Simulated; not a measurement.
## Charge state −1 of Sc_Sn in SnO2 (P4_2/mnm)

Aim: the structure, spin and electronic states of Sc_Sn in SnO2 (P4_2/mnm) with charge −1. The model is a cell of 72 host atoms with 1 Sn taken out and 1 Sc put in.

Program: an electronic-structure code. Level of theory: plane-wave PAW DFT, r2SCAN; relaxation and single points of a defect supercell at fixed charge in a uniform background. Results are calculated unless marked as measured.

## 1. The structure

The cell holds 72 atoms: 23 Sn, 48 O and 1 Sc. Its edges and angles: a = 9.516 Å, b = 9.516 Å, c = 9.602 Å, α = 90.0°, β = 90.0°, γ = 90.0°. It derives from SnO2 (space group P4_2/mnm). Nearest the centre at fractional (0.500, 0.500, 0.667): Sc68 at 0.00 Å, O71 at 2.06 Å, O18 at 2.06 Å, O28 at 2.07 Å, O45 at 2.07 Å, O34 at 2.07 Å, O51 at 2.07 Å, Sn62 at 3.20 Å. The cell carries charge −1.

Known beforehand: the electronic dielectric constant, (4.60, 4.60, 4.91), and the static one, (13.48, 13.48, 10.42), from a response run on this crystal (DFPT, PBEsol) at that run's own cell.

The cell's shortest repeat is 9.5 Å.

## 2. Relaxation, r2SCAN

Each atom starts 0.05 Å or so off its site in a random direction: a symmetric start keeps its symmetry, and would miss off-centre moves and Jahn–Teller distortions. Forces are taken at one point at (¼, ¼, ¼). The cell holds 1 electron more than the neutral one, with a uniform background that keeps it neutral on the whole.

File qm1.relax/input.yaml:

```yaml
crystal:
  lattice:
    - [9.51550307, 0.0, 0.0]
    - [0.0, 9.51550307, 0.0]
    - [0.0, 0.0, 9.60204439]
  atoms:
    - { symbol: Sn, position: [0.25, 0.25, 0.16666667] }
    - { symbol: Sn, position: [0.0, 0.0, 0.0] }
    - { symbol: O, position: [0.09702862, 0.40297138, 0.16666667] }
    - { symbol: O, position: [0.40297138, 0.09702862, 0.16666667] }
    - { symbol: O, position: [0.15297138, 0.15297138, 0.0] }
    - { symbol: O, position: [0.34702862, 0.34702862, 0.0] }
    - { symbol: Sn, position: [0.25, 0.25, 0.5] }
    - { symbol: Sn, position: [0.0, 0.0, 0.33333333] }
    - { symbol: O, position: [0.09702862, 0.40297138, 0.5] }
    - { symbol: O, position: [0.40297138, 0.09702862, 0.5] }
    - { symbol: O, position: [0.15297138, 0.15297138, 0.33333333] }
    - { symbol: O, position: [0.34702862, 0.34702862, 0.33333333] }
    - { symbol: Sn, position: [0.25, 0.25, 0.83333333] }
    - { symbol: Sn, position: [0.0, 0.0, 0.66666667] }
    - { symbol: O, position: [0.09702862, 0.40297138, 0.83333333] }
    - { symbol: O, position: [0.40297138, 0.09702862, 0.83333333] }
    - { symbol: O, position: [0.15297138, 0.15297138, 0.66666667] }
    - { symbol: O, position: [0.34702862, 0.34702862, 0.66666667] }
    - { symbol: Sn, position: [0.25, 0.75, 0.16666667] }
    - { symbol: Sn, position: [0.0, 0.5, 0.0] }
    - { symbol: O, position: [0.09702862, 0.90297138, 0.16666667] }
    - { symbol: O, position: [0.40297138, 0.59702862, 0.16666667] }
    - { symbol: O, position: [0.15297138, 0.65297138, 0.0] }
    - { symbol: O, position: [0.34702862, 0.84702862, 0.0] }
    - { symbol: Sn, position: [0.25, 0.75, 0.5] }
    - { symbol: Sn, position: [0.0, 0.5, 0.33333333] }
    - { symbol: O, position: [0.09702862, 0.90297138, 0.5] }
    - { symbol: O, position: [0.40297138, 0.59702862, 0.5] }
    - { symbol: O, position: [0.15297138, 0.65297138, 0.33333333] }
    - { symbol: O, position: [0.34702862, 0.84702862, 0.33333333] }
    - { symbol: Sn, position: [0.25, 0.75, 0.83333333] }
    - { symbol: Sn, position: [0.0, 0.5, 0.66666667] }
    - { symbol: O, position: [0.09702862, 0.90297138, 0.83333333] }
    - { symbol: O, position: [0.40297138, 0.59702862, 0.83333333] }
    - { symbol: O, position: [0.15297138, 0.65297138, 0.66666667] }
    - { symbol: O, position: [0.34702862, 0.84702862, 0.66666667] }
    - { symbol: Sn, position: [0.75, 0.25, 0.16666667] }
    - { symbol: Sn, position: [0.5, 0.0, 0.0] }
    - { symbol: O, position: [0.59702862, 0.40297138, 0.16666667] }
    - { symbol: O, position: [0.90297138, 0.09702862, 0.16666667] }
    - { symbol: O, position: [0.65297138, 0.15297138, 0.0] }
    - { symbol: O, position: [0.84702862, 0.34702862, 0.0] }
    - { symbol: Sn, position: [0.75, 0.25, 0.5] }
    - { symbol: Sn, position: [0.5, 0.0, 0.33333333] }
    - { symbol: O, position: [0.59702862, 0.40297138, 0.5] }
    - { symbol: O, position: [0.90297138, 0.09702862, 0.5] }
    - { symbol: O, position: [0.65297138, 0.15297138, 0.33333333] }
    - { symbol: O, position: [0.84702862, 0.34702862, 0.33333333] }
    - { symbol: Sn, position: [0.75, 0.25, 0.83333333] }
    - { symbol: Sn, position: [0.5, 0.0, 0.66666667] }
    - { symbol: O, position: [0.59702862, 0.40297138, 0.83333333] }
    - { symbol: O, position: [0.90297138, 0.09702862, 0.83333333] }
    - { symbol: O, position: [0.65297138, 0.15297138, 0.66666667] }
    - { symbol: O, position: [0.84702862, 0.34702862, 0.66666667] }
    - { symbol: Sn, position: [0.75, 0.75, 0.16666667] }
    - { symbol: Sn, position: [0.5, 0.5, 0.0] }
    - { symbol: O, position: [0.59702862, 0.90297138, 0.16666667] }
    - { symbol: O, position: [0.90297138, 0.59702862, 0.16666667] }
    - { symbol: O, position: [0.65297138, 0.65297138, 0.0] }
    - { symbol: O, position: [0.84702862, 0.84702862, 0.0] }
    - { symbol: Sn, position: [0.75, 0.75, 0.5] }
    - { symbol: Sn, position: [0.5, 0.5, 0.33333333] }
    - { symbol: O, position: [0.59702862, 0.90297138, 0.5] }
    - { symbol: O, position: [0.90297138, 0.59702862, 0.5] }
    - { symbol: O, position: [0.65297138, 0.65297138, 0.33333333] }
    - { symbol: O, position: [0.84702862, 0.84702862, 0.33333333] }
    - { symbol: Sn, position: [0.75, 0.75, 0.83333333] }
    - { symbol: Sc, position: [0.5, 0.5, 0.66666667] }
    - { symbol: O, position: [0.59702862, 0.90297138, 0.83333333] }
    - { symbol: O, position: [0.90297138, 0.59702862, 0.83333333] }
    - { symbol: O, position: [0.65297138, 0.65297138, 0.66666667] }
    - { symbol: O, position: [0.84702862, 0.84702862, 0.66666667] }
  host:
    repeats: [2, 2, 3]
    atoms:
      - { symbol: Sn, position: [0.5, 0.5, 0.5] }
      - { symbol: Sn, position: [0.0, 0.0, 0.0] }
      - { symbol: O, position: [0.19405723, 0.80594277, 0.5] }
      - { symbol: O, position: [0.80594277, 0.19405723, 0.5] }
      - { symbol: O, position: [0.30594277, 0.30594277, 0.0] }
      - { symbol: O, position: [0.69405723, 0.69405723, 0.0] }
total_charge: -1
basis:
  ecutwfc: 500
  xc_grid: 2
hamiltonian:
  xc: r2scan
  pseudopotentials: { kind: paw, paw: { folder: soft_1 } }
kpoints:
  mp_grid: { grid: [1, 1, 1], shift: [0.25, 0.25, 0.25] }
scf:
  occupations: { method: fixed }
  max_iter: 100
output:
  forces: true
  charged_corrections:
    epsilon: [4.6, 4.6, 4.91]
    static_epsilon: [13.48, 13.48, 10.42]
    defect_position: [0.5, 0.5, 0.666667]
relax:
  f_tol: 0.02
  max_steps: 80
  random_displacement: { amplitude: 0.05, seed: 7541 }
checkpoint:
  write: "../qm1.relax.run"
  compress: false
  write_wavefunctions: true
  write_every: 100000
```

Command:

```bash
$ dft run input.yaml --threads 4 --pin off --max-ram 15073MiB --backend cpu --events-out ev --progress --plain --runs-dir out
```

Numbers of over 12 decimals in the logs are rounded to 6 here.

Output:

```text
[... repeated set-up lines and file paths are left out, and long positions are rounded to six places ...]
Engine: dft, aarch64-unknown-linux-gnu
Pseudopotentials: kind: paw
Pseudopotential: Sn, paw, valence charge 14, recommended cutoff 500 eV (meta_gga), soft_1/Sn.paw
Pseudopotential: O, paw, valence charge 6, recommended cutoff 500 eV (meta_gga), soft_1/O.paw
Pseudopotential: Sc, paw, valence charge 11, recommended cutoff 500 eV (meta_gga), soft_1/Sc.paw
Functional definition: r2SCAN
  parameter k0 = 0.174
  parameter k1 = 0.065
  parameter a1 = 4.9479
  exchange = r2scan_x(k0 = k0, k1 = k1, a1 = a1)
  correlation = r2scan_c
Crystal: 72 atoms, lattice volume = 869.415 Å³
Basis set: ecut = 500 eV, 22119 PW (Γ), exchange–correlation on 144×144×144 points (8 copies of the dense FFT grid, shifted against one another)
Bands: 383, of which v1, the nominal top of the filled ones, is band 311 counted from 1 (310 counted from 0)
Symmetry: 1 space group operations
k-points: 1
Non-local potential: Sn, projectors of the file, l = 0: 2, l = 1: 2, l = 2: 2, l = 3: 1
Non-local potential: O, projectors of the file, l = 0: 2, l = 1: 2, l = 2: 1
Non-local potential: Sc, projectors of the file, l = 0: 3, l = 1: 2, l = 2: 3, l = 3: 1
PAW form: soft (Blöchl's): semilocal exchange-correlation on the pseudo side does not see the compensation charge
PAW frozen core: Sn, regenerated for the run's functional (the file was generated under x = pbe(κ = 0.804, μ = 0.219515), c = pbe(β = 0.066725))
PAW frozen core: O, regenerated for the run's functional (the file was generated under x = pbe(κ = 0.804, μ = 0.219515), c = pbe(β = 0.066725))
PAW frozen core: Sc, regenerated for the run's functional (the file was generated under x = pbe(κ = 0.804, μ = 0.219515), c = pbe(β = 0.066725))
PAW one-centre angular grid: Sn, 590 points (default); XC on 160 Gauss nodes
PAW one-centre angular grid: O, 302 points (default); XC on 160 Gauss nodes
PAW one-centre angular grid: Sc, 590 points (default); XC on 224 Gauss nodes
Initial density: superposition of atomic densities (chi_scale 0.1, normalization cell, long waves kept (reshape's long-wave potential 0.08 eV rms))
Initial wavefunctions: pseudopotential atomic-orbital guess
Functional: x = r2scan, c = r2scan; τ floored in thin density (d = 2e-4 eV/Å³)
SCF iter   1: F=—  HF=-168327.924557 eV  |F-HF|=—  |Δ(HF+E_count)|=         —  Δρ=8.08e-2  dr2=5.05e1  dr2_τ=6.18e0  ethr=3.10e-3  ⟨swp⟩=4.0  Hψ=1222  notcnv=0  defer=68
preconditioner: auto → Resta (q_TF=auto, 2.580 Å⁻¹)  ε∞=3.3  [insulator: Δε(μ)=3.195 eV  Ē_g=20.701 eV  n_scr=250 (ndim 8)  ℏωp=31.4 eV  f_vac=0.000  ε∞_Penn≈3.3]
SCF iter   2: F=—  HF=-168323.195300 eV  |F-HF|=—  |Δ(HF+E_count)|=    4.73e0  Δρ=4.03e-2  dr2=8.39e0  dr2_τ=7.60e-1  ethr=3.10e-3  ⟨swp⟩=2.0  Hψ=612  notcnv=0  defer=68
SCF iter   3: F=—  HF=-168324.695257 eV  |F-HF|=—  |Δ(HF+E_count)|=    1.50e0  Δρ=1.30e-2  dr2=1.20e0  dr2_τ=9.44e-2  ethr=1.35e-3  ⟨swp⟩=2.0  Hψ=814  notcnv=0  defer=69
SCF iter   4: F=—  HF=-168324.805674 eV  |F-HF|=—  |Δ(HF+E_count)|=   1.10e-1  Δρ=3.11e-3  dr2=4.68e-2  dr2_τ=8.17e-3  ethr=1.93e-4  ⟨swp⟩=2.0  Hψ=505  notcnv=0  defer=70
SCF iter   5: F=—  HF=-168324.821977 eV  |F-HF|=—  |Δ(HF+E_count)|=   1.63e-2  Δρ=1.07e-3  dr2=6.49e-3  dr2_τ=9.52e-4  ethr=7.53e-6  ⟨swp⟩=2.0  Hψ=486  notcnv=0  defer=70
SCF iter   6: F=—  HF=-168324.823698 eV  |F-HF|=—  |Δ(HF+E_count)|=   1.72e-3  Δρ=4.58e-4  dr2=1.32e-3  dr2_τ=1.72e-4  ethr=1.04e-6  ⟨swp⟩=2.0  Hψ=586  notcnv=0  defer=70
SCF iter   7: F=—  HF=-168324.823820 eV  |F-HF|=—  |Δ(HF+E_count)|=   1.22e-4  Δρ=1.25e-4  dr2=1.03e-4  dr2_τ=5.77e-6  ethr=2.13e-7  ⟨swp⟩=2.0  Hψ=484  notcnv=0  defer=70
SCF iter   8: F=—  HF=-168324.823847 eV  |F-HF|=—  |Δ(HF+E_count)|=   2.70e-5  Δρ=4.90e-5  dr2=1.62e-5  dr2_τ=1.74e-6  ethr=1.66e-8  ⟨swp⟩=2.0  Hψ=625  notcnv=0  defer=70
SCF iter   9: F=-168324.823845 eV  HF=-168324.823845 eV  |F-HF|=1.65e-7  |Δ(HF+E_count)|=   2.22e-6  Δρ=7.10e-6  dr2=3.50e-7  dr2_τ=2.91e-8  ethr=1.61e-9  ⟨swp⟩=4.0  Hψ=1033  notcnv=0
SCF 1 converged in 9 iterations: F = -168324.823845 eV  dr2 = 3.50e-7
  greatest PAW one-centre occupation: 0.998 electrons in one spin orbital (limit 2), on the Sc atom at site 67 (counted from 0), in its partial waves of l = 0
relax step   1: F+E_penalty+E_count = -168324.82384479 eV  Δ(F+E_penalty+E_count) = +0.000e0 eV  max|allowed force component| = 2.252e0 eV/Å  Δτ_max = 0.0000 Å  (9 SCF iters, dr2 threshold 1.00e-5 eV, accepted)
[... the SCF cycles and remarks between the steps are left out from here to the last step ...]
relax step   2: F+E_penalty+E_count = -168326.28090017 eV  Δ(F+E_penalty+E_count) = -1.457e0 eV  max|allowed force component| = 8.366e-1 eV/Å  Δτ_max = 0.1050 Å  (7 SCF iters, dr2 threshold 1.00e-4 eV, accepted)
relax step   3: F+E_penalty+E_count = -168326.59370871 eV  Δ(F+E_penalty+E_count) = -3.128e-1 eV  max|allowed force component| = 7.995e-2 eV/Å  Δτ_max = 0.0590 Å  (6 SCF iters, dr2 threshold 4.37e-5 eV, accepted)
SCF iter   1: F=—  HF=-168326.592956 eV  |F-HF|=—  |Δ(HF+E_count)|=         —  Δρ=7.50e-4  dr2=2.42e-3  dr2_τ=2.00e-2  ethr=4.41e-6  ⟨swp⟩=5.0  Hψ=763  notcnv=0  defer=70
SCF iter   2: F=—  HF=-168326.594964 eV  |F-HF|=—  |Δ(HF+E_count)|=   2.01e-3  Δρ=3.68e-4  dr2=6.01e-4  dr2_τ=3.82e-5  ethr=3.89e-7  ⟨swp⟩=2.0  Hψ=721  notcnv=0  defer=70
SCF iter   3: F=—  HF=-168326.595060 eV  |F-HF|=—  |Δ(HF+E_count)|=   9.51e-5  Δρ=1.10e-4  dr2=8.99e-5  dr2_τ=1.13e-5  ethr=9.67e-8  ⟨swp⟩=2.0  Hψ=619  notcnv=0  defer=70
SCF iter   4: F=—  HF=-168326.596180 eV  |F-HF|=—  |Δ(HF+E_count)|=   1.12e-3  Δρ=6.32e-5  dr2=2.52e-5  dr2_τ=3.40e-6  ethr=1.45e-8  ⟨swp⟩=2.0  Hψ=502  notcnv=0  defer=68
SCF iter   5: F=—  HF=-168326.596180 eV  |F-HF|=—  |Δ(HF+E_count)|=   6.76e-7  Δρ=1.22e-5  dr2=1.11e-6  dr2_τ=1.11e-7  ethr=4.05e-9  ⟨swp⟩=2.0  Hψ=502  notcnv=0  defer=68
SCF iter   6: F=—  HF=-168326.596180 eV  |F-HF|=—  |Δ(HF+E_count)|=   5.61e-7  Δρ=6.31e-6  dr2=2.46e-7  dr2_τ=3.24e-8  ethr=1.78e-10  ⟨swp⟩=2.0  Hψ=619  notcnv=0  defer=68
SCF iter   7: F=-168326.596180 eV  HF=-168326.596180 eV  |F-HF|=1.43e-8  |Δ(HF+E_count)|=   3.10e-8  Δρ=2.68e-6  dr2=5.18e-8  dr2_τ=5.79e-9  ethr=1.61e-11  ⟨swp⟩=4.0  Hψ=1149  notcnv=0
SCF 4 converged in 7 iterations: F = -168326.596180 eV  dr2 = 5.18e-8
relax step   4: F+E_penalty+E_count = -168326.59618012 eV  Δ(F+E_penalty+E_count) = -2.471e-3 eV  max|allowed force component| = 1.097e-2 eV/Å  Δτ_max = 0.0068 Å  (7 SCF iters, accepted)
NSCF: frozen V_eff on 1 k-points
the band table was solved once a step of the walk had ended and its energy, with any forces and stress, was formed, with the checks that follow a solve (1667 applications of the Hamiltonian). They found nothing against the state; [...]
iter 1 solved again at ethr=8.35e-12 eV; its pass at ethr=3.10e-3 eV (dr2=5.20e-8 eV) is discarded
SCF iter   1: F=—  HF=-168326.596180 eV  |F-HF|=—  |Δ(HF+E_count)|=         —  Δρ=2.68e-6  dr2=5.17e-8  dr2_τ=5.79e-9  ethr=8.35e-12  ⟨swp⟩=1.0  Hψ=1065  notcnv=0
SCF iter   2: F=-168326.596180 eV  HF=-168326.596180 eV  |F-HF|=2.42e-9  |Δ(HF+E_count)|=   3.84e-9  Δρ=1.15e-6  dr2=9.41e-9  dr2_τ=1.15e-9  ethr=8.32e-12  ⟨swp⟩=4.0  Hψ=1047  notcnv=0
SCF 5 converged in 2 iterations: F = -168326.596180 eV  dr2 = 9.41e-9
NSCF: frozen V_eff on 1 k-points
the band table was solved once a step of the walk had ended and its energy, with any forces and stress, was formed, with the checks that follow a solve (1203 applications of the Hamiltonian). They found nothing against the state; [...]
SCF converged after 2 iterations
Free energy (F): -168326.596180 eV
Harris-Foulkes:  -168326.596180 eV  (|F-HF|=2.42e-9)
Internal energy: -168326.596180 eV  (E = F + TS)
E sigma→0 (E₀):  -168326.596180 eV
Fermi energy:    8.729259 eV
--- Per-component energies (eV) ---
  E_band       = -2053.396704
  E_kinetic    = 12309.841213
  E_local      = -38252.483271  (includes V_loc(G=0)·N_el)
  E_nonlocal   = 5971.253974
  E_hartree    = 17314.046404
  E_xc         = -6134.366789
  E_vxc        = -6959.473278  (∫ρ·V_xc dr)
  E_paw        = -110121.911973  (= ΣΔE_a)
  E_vpaw       = -10187.700221  (= ΣTr[D̂ρ^β])
  E_aug_tail   = 0.014643  (compensation charges beyond the density's cutoff)
  E_vtau       = 437.057534  (kinetic-family band-sum trace: ∫τ·v_τ [+ j·A + Jᵃ·Aᵃ] dr)
  E_ewald      = -49428.131103
  E_core_change = 15.140722  (= ΣΔE_core)
  E_smearing   = -0.000000  (= −TS)
  E_closure    = 0.000000  (closes the sum)
  E_deformation_potential = -17.622655  (in the stress; not in F)
  Σ components = -168326.596180   (vs F -168326.596180, Δ=0.00e0)
--- Forces (eV/Å), atoms counted from 1 ---
  atom   1  Sn    -0.00376133    -0.00136092     0.00039453
  atom   2  Sn     0.00010782    -0.00010467     0.00130053
  [... 15 atoms left out ...]
  atom  18  O      0.00034839     0.00024265     0.00128356
  [... 9 atoms left out ...]
  atom  28  O     -0.00012047     0.00114812    -0.00013521
  [... 5 atoms left out ...]
  atom  34  O     -0.00172760    -0.00053210     0.00097978
  [... 10 atoms left out ...]
  atom  45  O      0.00174366     0.00092484    -0.00006734
  [... 5 atoms left out ...]
  atom  51  O      0.00056552    -0.00114342     0.00051800
  [... 1 atom left out ...]
  atom  53  O      0.00082402    -0.00157299     0.00011249
  [... 2 atoms left out ...]
  atom  56  Sn     0.00102614     0.00013246    -0.00094278
  [... 5 atoms left out ...]
  atom  62  Sn     0.00022470    -0.00025982     0.00083746
  [... 5 atoms left out ...]
  atom  68  Sc    -0.00056176    -0.00050885     0.00045478
  [... 2 atoms left out ...]
  atom  71  O     -0.00032808    -0.00060660    -0.00113370
  [... 1 atom left out ...]
  max |Σ_I F_I| component: 1.13e-3 eV/Å
--- Charged-cell corrections in eV (Makov–Payne, q = -1.000 e, ε = [13.480, 13.480, 10.420]) ---
  F (periodic)     = -168326.596180  (uncorrected; the corrections below are reported, never added to it)
  E_corr1          = +0.171879  (monopole, q²α_M/2ε̄L, of the cell on which ε is isotropic)
  F Makov-Payne    = -168326.424301  (F + E_corr1; no measured alignment; for a localised charge, not one spread in a band: unchecked)
  no potential alignment in this run, which stands beside a crystal: run the host's input off dft write-host-input, and read the two finished runs by dft place-levels (neither reads a slab, a wire or a sheet, whose cell leaves a vacuum)
--- Band table (eV) ---
  k-point 0: bands = ["-40.0911", "-17.9031", "-17.8268", "-17.7983", [... 375 left out ...] "20.5491", "20.5521", "20.7622", "20.7842"]
--- Relaxed structure (4 steps of the walk, 4 accepted, 0 SCFs on fresh bases) ---
  F+E_penalty+E_count = -168326.59618012 eV   max|allowed force component| = 1.097e-2 eV/Å
  atoms:
    - { symbol: Sn, position: [0.250280, 0.249962, 0.165668] }
    - { symbol: Sn, position: [0.000338, 2.8471249604043684e-5, -0.001449] }
    [... 15 atoms left out ...]
    - { symbol: O, position: [0.344917, 0.344611, 0.665645] }
    [... 9 atoms left out ...]
    - { symbol: O, position: [0.402083, 0.598416, 0.495311] }
    [... 5 atoms left out ...]
    - { symbol: O, position: [0.401968, 0.598299, 0.835949] }
    [... 10 atoms left out ...]
    - { symbol: O, position: [0.598712, 0.401756, 0.495303] }
    [... 5 atoms left out ...]
    - { symbol: O, position: [0.598583, 0.401636, 0.835964] }
    [... 1 atom left out ...]
    - { symbol: O, position: [0.653816, 0.152092, 0.665641] }
    [... 2 atoms left out ...]
    - { symbol: Sn, position: [0.500317, 0.500021, -0.002544] }
    [... 5 atoms left out ...]
    - { symbol: Sn, position: [0.500341, 0.500044, 0.333814] }
    [... 5 atoms left out ...]
    - { symbol: Sc, position: [0.500347, 0.500026, 0.665630] }
    [... 2 atoms left out ...]
    - { symbol: O, position: [0.655754, 0.655453, 0.665634] }
    [... 1 atom left out ...]
```

Wall time 2.8 min (4 threads of Arm Neoverse V1, shared host); peak memory 2.8 GiB; 11 min of CPU time.

Step by step:

| step | energy less that of the first step (eV) | largest force component (eV/Å) |
| --- | --- | --- |
| 1 | 0.0000 | 2.2523 |
| 2 | -1.4571 | 0.8366 |
| 3 | -1.7699 | 0.0799 |
| 4 | -1.7723 | 0.0110 |

The atoms that moved most (Å, from the sites as typed, ahead of the random displacement, the mean shift of all atoms taken out):

| atom | dx | dy | dz | length |
| --- | --- | --- | --- | --- |
| O45 | 0.013 | -0.012 | -0.035 | 0.039 |
| O51 | 0.012 | -0.013 | 0.035 | 0.039 |
| O28 | -0.012 | 0.013 | -0.035 | 0.039 |
| O34 | -0.013 | 0.012 | 0.035 | 0.039 |
| O71 | 0.023 | 0.023 | 0.000 | 0.033 |
| O18 | -0.023 | -0.023 | 0.000 | 0.033 |
| O48 | 0.020 | -0.012 | -0.009 | 0.025 |
| O41 | 0.012 | -0.019 | 0.009 | 0.025 |

The largest force component ends at 0.0110 eV/Å, within the tolerance of 0.02 eV/Å. The energy fell by 1.77 eV, counted from the randomly displaced start.

Neighbours of Sc68 at the end:

```
atom  distance (Å)
 O71         2.091
 O18         2.092
 O45         2.104
 O51         2.104
 O34         2.104
 O28         2.104
Sn62         3.186
Sn56         3.186
```

(Part 1 of 2 ends here.)

[Logs are printed without paths, hosts, clocks, repeated set-up lines and the standing remarks that a program may print on its own settings, such as how far it seeks lower states.]

[Hosts, paths, dates, database ids (printed as entryN), source tags and the programs' standing remarks are cut or masked in the printed files.]

[A defect's name tells the site on which it was built; relaxed atoms can leave that site.]

[For some hosts the program warned that the k-mesh of the response run may be too coarse for force constants and the static dielectric constant; such warnings are not shown here.]
